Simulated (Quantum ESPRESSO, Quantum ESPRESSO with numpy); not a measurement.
# Strain and the band edges of AgI (Iodargyrite), part 2 of 2

Wanted: volume and shear deformation potentials of AgI (Iodargyrite), with elastic constants from the same runs.

Quantum ESPRESSO 7.5; DFT PBEsol, scalar-relativistic, plane waves, PseudoDojo norm-conserving pseudopotentials.

So far. Step 2 (Ground state): At this level the gap is 1.24 eV on the k-mesh of the self-consistent run, which can miss the band edges. Step 3 (Effective masses): The refined gap is 1.237 eV, within a few meV of the value on the ground-state mesh. Spin–orbit coupling is left out, and with these heavy atoms it can move the edges and change the masses.

The database entry behind the starting cell is an old determination (1935), so it need not match the best structure at ambient conditions.

## (12) Ground state of the strained cell: along z, +1 %

A stretch along z gives the potentials and stresses for that axis.

The cell differs from the one that the last finished run ended in (a 4.544 → 4.590 Å, b 4.579 → 4.590 Å, c 7.520 → 7.595 Å, γ 119.8 → 120.0°).

Contents of relax.in:

```
&control
   calculation = 'relax'
   prefix = 'x'
   outdir = './tmp'
   pseudo_dir = './pseudo'
   tprnfor = .true.
   tstress = .true.
   forc_conv_thr = 1.5d-04
   etot_conv_thr = 1.0d-06
   nstep = 40
/
&system
   ibrav = 0
   nat = 4
   ntyp = 2
   ecutwfc = 82.0
   occupations = 'fixed'
   nbnd = 28
/
&electrons
   conv_thr = 1.0d-10
   mixing_beta = 0.7
   electron_maxstep = 100
/
&ions
/
ATOMIC_SPECIES
 Ag    107.8682  Ag.upf
 I     126.9045  I.upf
CELL_PARAMETERS angstrom
     4.590000000    0.000000000    0.000000000
    -2.295000000    3.975057000    0.000000000
     0.000000000    0.000000000    7.595200000
ATOMIC_POSITIONS crystal
 Ag     0.666667000   0.333333000   0.630000000
 Ag     0.333333000   0.666667000   0.130000000
 I      0.666667000   0.333333000   0.000000000
 I      0.333333000   0.666667000   0.500000000
K_POINTS automatic
 6 6 4 0 0 0
```

On the command line:

```bash
> OMP_NUM_THREADS=1 mpirun -n 4 pw.x -nk 4 -in relax.in > relax.out
```

Elapsed: 97 s, on 4 MPI ranks of Intel Xeon 6975P-C (Granite Rapids), shared host; peak memory 0.19 GiB; 6.5 min of CPU time.

## (13) Strained cell: along z, +1 %

Contents of bands.in:

```
&control
  verbosity = 'high'
   calculation = 'bands'
   prefix = 'x'
   outdir = './tmp'
   pseudo_dir = './pseudo'
/
&system
  nbnd = 34
   ibrav = 0
   nat = 4
   ntyp = 2
   ecutwfc = 82.0
   occupations = 'fixed'
/
&electrons
  diago_full_acc = .true.
  diago_thr_init = 1.0d-9
   conv_thr = 1.0d-10
   mixing_beta = 0.7
   electron_maxstep = 100
/
ATOMIC_SPECIES
 Ag    107.8682  Ag.upf
 I     126.9045  I.upf
CELL_PARAMETERS angstrom
     4.590000000    0.000000000    0.000000000
    -2.295000000    3.975057000    0.000000000
     0.000000000    0.000000000    7.595200000
ATOMIC_POSITIONS crystal
 Ag     0.666667000   0.333333000   0.629052031
 Ag     0.333333000   0.666667000   0.129052031
 I      0.666667000   0.333333000   0.000947969
 I      0.333333000   0.666667000   0.500947969
K_POINTS crystal
 2
   0.000000000  0.000000000  0.000000000 1
   0.000000000  0.000000000  0.000000000 1
```

On the command line:

```bash
> OMP_NUM_THREADS=1 mpirun -n 4 pw.x -nk 4 -in bands.in > bands.out
```

The job ended after 3 s (4 MPI ranks; peak memory 0.19 GiB).

From the highest filled level of the list; bands 1 to 26 are filled. Levels at the listed points:

```tsv
k1	k2	k3	band 24 (eV)	band 25 (eV)	band 26 (eV)	band 27 (eV)	band 28 (eV)	band 29 (eV)
0	0	0	-0.0768	0	0	1.221	2.599	5.755
0	0	0	-0.0768	0	0	1.221	2.599	5.755
```

## (14) Ground state of the strained cell: along z, -1 %

The cell differs from the one that the last finished run ended in (c 7.595 → 7.445 Å).

Edit relax.in of step 12 so:

```diff
@@ -32,3 +32,3 @@
     -2.295000000    3.975057000    0.000000000
-     0.000000000    0.000000000    7.595200000
+     0.000000000    0.000000000    7.444800000
 ATOMIC_POSITIONS crystal
```

On the command line:

```bash
> OMP_NUM_THREADS=1 mpirun -n 4 pw.x -nk 4 -in relax.in > relax.out
```

Elapsed: 1.7 min, on 4 MPI ranks; peak memory 0.19 GiB; 7 min of CPU time.

The relaxation ends 1.8 meV an atom lower, with a largest force of 1.6e-4 eV/Å.

## (15) Strained cell: along z, -1 %

Edit bands.in of step 13 so:

```diff
@@ -28,8 +28,8 @@
     -2.295000000    3.975057000    0.000000000
-     0.000000000    0.000000000    7.595200000
+     0.000000000    0.000000000    7.444800000
 ATOMIC_POSITIONS crystal
- Ag     0.666667000   0.333333000   0.629052031
- Ag     0.333333000   0.666667000   0.129052031
- I      0.666667000   0.333333000   0.000947969
- I      0.333333000   0.666667000   0.500947969
+ Ag     0.666667000   0.333333000   0.626474749
+ Ag     0.333333000   0.666667000   0.126474749
+ I      0.666667000   0.333333000   0.003525251
+ I      0.333333000   0.666667000   0.503525251
 K_POINTS crystal
```

On the command line:

```bash
> OMP_NUM_THREADS=1 mpirun -n 4 pw.x -nk 4 -in bands.in > bands.out
```

Run time: 3 s. Hardware: 4 MPI ranks; peak memory 0.19 GiB; 11 s of CPU time.

From the highest filled level of the list; bands 1 to 26 are filled. Levels at the listed points:

```tsv
k1	k2	k3	band 24 (eV)	band 25 (eV)	band 26 (eV)	band 27 (eV)	band 28 (eV)	band 29 (eV)
0	0	0	-0.0696	0	0	1.234	2.476	5.655
0	0	0	-0.0696	0	0	1.234	2.476	5.655
```

## (16) Deformation potentials

Levels of different cells share no zero. Differences between bands need none; single edges are taken against the potential at the nuclei and a deep semicore band.

This step: DFT PBEsol, scalar-relativistic, plane waves, PseudoDojo norm-conserving pseudopotentials (Quantum ESPRESSO with numpy post-processing).

Numbers from this step:

```
modulus for uniform scaling (Voigt)     : 30.8 GPa
conduction volume potential             : -4.009 eV, from the deepest semicore band
valence volume potential                : -4.068 eV, from the deepest semicore band
longitudinal constants                  : 40, 40, 45.4 GPa, along x, y and z of the run's Cartesian frame, ions relaxed
bulk modulus                            : 30.8 GPa
volume deformation potential of the gap : 0.059 eV, dE_gap/dlnV
pressure coefficient of the gap         : -1.9 meV/GPa
```

Central differences at +-0.01; hydro per unit volume strain; mean over a degenerate set; potential at the nuclei: smooth potential under a Gaussian of 0.2 Å, mean over atoms; neither reference gives absolute potentials; axial rows are left out, since a level close to the edge can cross it under strain. Deformation, by row:

```tsv
strain	band	point	kx (Å⁻¹)	ky (Å⁻¹)	kz (Å⁻¹)	dE/d(strain), from the electrostatic potential at the nuclei (eV)	the same from the deepest semicore band (eV)	lowest branch less the mean (eV)	highest branch less the mean (eV)
hydro	conduction	Γ	0	0	0	-3.691	-4.009	-	-
hydro	valence	Γ	0	0	0	-3.749	-4.068	0	0
```

One per cent more volume, by uniform scaling, moves the gap of 1.24 eV by +1 meV.

## (17) Summary of results

* modulus for uniform scaling (Voigt): 30.8 GPa
* conduction volume potential: -4.009 eV, from the deepest semicore band
* valence volume potential: -4.068 eV, from the deepest semicore band
* longitudinal constants: 40, 40, 45.4 GPa, along x, y and z of the run's Cartesian frame, ions relaxed
* bulk modulus: 30.8 GPa
* volume deformation potential of the gap: 0.059 eV, dE_gap/dlnV
* pressure coefficient of the gap: -1.9 meV/GPa

**Reading.** The gap changes by 0.06 eV per unit of uniform volume strain, and by -2 meV per GPa of hydrostatic pressure. The gap hardly moves with uniform scaling of the cell. Differences between bands need no reference. Shifts of a single edge depend on the reference, and neither one used here is absolute. Spin–orbit coupling is left out, which can shift and split bands of the heavier elements.

[Launcher and loader lines and one remark on files are left out of these logs.]

[Logs are printed without paths, hosts, clocks, repeated set-up lines and the standing remarks that a program may print on its own settings, such as how far it seeks lower states.]

[Hosts, paths, dates, database ids (printed as entryN), source tags and the programs' standing remarks are cut or masked in the printed files.]
